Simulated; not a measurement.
# GaP (F-43m): energy less the reference against strain, fitted and tested on a withheld row

System: GaP (F-43m), 1 P and 1 Ga in the cell. From the study “GaP (F-43m) under biaxial strain in the (001) plane”.

Method: DFT LDA, scalar-relativistic, plane waves, PAW; PAW set soft_1. Settings shared by all rows: cutoff 420 eV. The PAW files were made for PBE; the program adapts parts of them to the functional of the run, but their partial waves stay those of PBE, an approximation that was not tested in this session. Only the zone centre was solved, so an instability at another wavevector cannot show here.

Stress is positive in compression; energies are extrapolated to zero smearing, and E0 is that at rest; the axis is the normal of the plane; the edges not held and the atoms are relaxed in each cell.

The table, with one value held back:

```csv
strain (%),energy less the reference (meV/atom)
-4,31.79
-3,17.50
-2,?
-1,1.86
0,0.00
1,1.78
2,6.96
3,15.31
4,26.62
```

Q: Choose a law, fit it, and give the withheld energy less the reference (strain = -2 %).

**Law.** Counted from rest, the energy starts with the square of the strain, and a cubic term holds the first anharmonic part. In symbols, E = c2 x² + c3 x³, x in %, with energy less the reference in meV/atom.

**Fit.** Least squares on 7 rows gives c2 = 1.8246 and c3 = -0.040428.

```csv
strain (%),computed,fit,computed − fit
-4,31.79,31.781,0.009
-3,17.50,17.513,-0.013
-1,1.86,1.865,-0.005
1,1.78,1.784,-0.004
2,6.96,6.975,-0.015
3,15.31,15.330,-0.020
4,26.62,26.606,0.014
```

The cubic term is negative, so stretching costs less than compression of the same size.

**Prediction.** At strain = -2 % the law predicts 7.622 meV/atom. The computed value is 7.61 meV/atom, 0.012 below the prediction. The row lies between fitted rows, so this is an interpolation. The miss is about equal to the rms residual of the fit, 0.013.

Measured cost of this study's runs, whether or not they are used above (LDA, GaP, 2 atoms, cutoff 420 eV), all on 4 threads of Intel Xeon 6975P-C (Granite Rapids), shared host:

| run | k-mesh | runs | wall time |
| --- | --- | --- | --- |
| cell relaxation | 8×8×8 | 1 | 2.4 s |
| cell relaxation | 12×12×12 | 9 | 1.4 to 8.4 s each |
| DFPT phonons | 12×12×12 | 9 | 17 to 61 s each |

[Logs are printed without paths, hosts, clocks, repeated set-up lines and the standing remarks that a program may print on its own settings, such as how far it seeks lower states.]

[Hosts, paths, dates, database ids (printed as entryN), source tags and the programs' standing remarks are cut or masked in the printed files.]
